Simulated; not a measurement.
System: ZrO2 (P4_2/nmc).

The structure is tetragonal, space group P4_2/nmc (No. 137). The conventional cell has a = 3.596 Å, b = 3.596 Å, c = 5.177 Å, α = 90.00°, β = 90.00°, γ = 90.00°. Nearest to Zr lie 8 O at 2.08 to 2.37 Å. Nearest to O lie 4 Zr at 2.08 to 2.37 Å. Farther neighbours and most contacts between anions are not listed.

```cif
data_structure
_symmetry_space_group_name_H-M 'P 1'
_symmetry_Int_Tables_number 1
_cell_length_a 3.5961
_cell_length_b 3.5961
_cell_length_c 5.1770
_cell_angle_alpha 90.000
_cell_angle_beta 90.000
_cell_angle_gamma 90.000
_cell_volume 66.95
loop_
_atom_site_label
_atom_site_type_symbol
_atom_site_fract_x
_atom_site_fract_y
_atom_site_fract_z
_atom_site_occupancy
Zr1 Zr 0.00000 0.00000 0.00000 1
Zr2 Zr 0.50000 0.50000 0.50000 1
O3 O 0.00000 0.50000 0.20300 1
O4 O 0.00000 0.50000 0.70300 1
O5 O 0.50000 0.00000 0.29700 1
O6 O 0.50000 0.00000 0.79700 1
```

The cell and positions come from the Crystallography Open Database and are kept as given unless a step says otherwise. This is not the form that ZrO2 usually takes at ambient conditions.

Gaps computed with an electronic-structure code without a self-energy: PBE 4.02 eV, PBE+SOC 4.02 eV and HSE06 5.68 eV.

Q: Estimate the G0W0@PBE gap with 6×6×4 mesh, 530 empty bands, screening to 230 eV, PAW set soft_1 files.

About 5.58 eV: on its mesh the run moves the gap from 4.03 eV by +1.56 eV, and the mesh misses the edges by 0.01 eV. Among the scalar-relativistic levels given, HSE06 is nearest (+0.10 eV). Bands and cutoff are finite, so the gap is not at the basis limit. The miss can reach some tenths of an eV and take either sign; the mesh is an error of its own. The many-body steps are scalar-relativistic: spin-orbit coupling is not in them.

Measured cost of this study's runs, whether or not they are used above (ZrO2, 6 atoms), all on 1 × NVIDIA H100 80GB HBM3 (shared by up to 6 runs) with 3 threads of AMD EPYC 7R13 (Zen 3), shared host:

| run | level | k-mesh | cutoff | empty bands | screening cutoff | frequencies | runs | wall time |
| --- | --- | --- | --- | --- | --- | --- | --- | --- |
| SCF and bands | PBE | 6×6×4 | 420 eV | – | – | – | 1 | 8.2 s |
| G0W0 | PBE | 4×4×2 to 6×6×4 | 420 eV to 930 eV | 87 to 530 | 69 eV to 230 eV | contour deformation; plasmon pole | 7 | 14 s to 1.9 min each |
| SCF and bands | HSE06 | 4×4×4 | 420 eV | – | – | – | 1 | 25 s |
| SCF and bands | PBE, spin-orbit | 6×6×4 | 420 eV | – | – | – | 1 | 20 s |
| G0W0 | HSE06 | 6×6×4 | 420 eV | 246 | 138 eV | contour deformation | 1 | 72 s |
| SCF and optical response | PBE | 6×6×4 | 420 eV | – | – | – | 1 | 15 s |
| dielectric response | PBE | 6×6×4 | 420 eV | – | – | – | 1 | 23 s |
| G0W0 (altered settings) | PBE | 4×4×4 | 420 eV | 199 | 40 eV | contour deformation | 1 | 16 s |
| SCF and bands | PBE0 | 4×4×4 | 420 eV | – | – | – | 1 | 17 s |
| SCF and bands | LDA | 6×6×4 | 420 eV | – | – | – | 1 | 5.1 s |
| G0W0 | PBE0 | 6×6×4 | 420 eV | 246 | 138 eV | contour deformation | 1 | 67 s |
| SCF and bands | dielectric-dependent PBE0 | 4×4×4 | 420 eV | – | – | – | 1 | 28 s |

[Paths, hosts, dates, memory and timing lines, banners, echoed tables and standing remarks are left out of the program output.]

[Logs are printed without paths, hosts, clocks, repeated set-up lines and the standing remarks that a program may print on its own settings, such as how far it seeks lower states.]

[Runs of the session that timed out or met a known fault of the program may be left out.]

[Cells called generated may have been cut or substituted from an entry of the Crystallography Open Database or the Materials Project.]

[Hosts, paths, dates, database ids (printed as entryN), source tags and the programs' standing remarks are cut or masked in the printed files.]
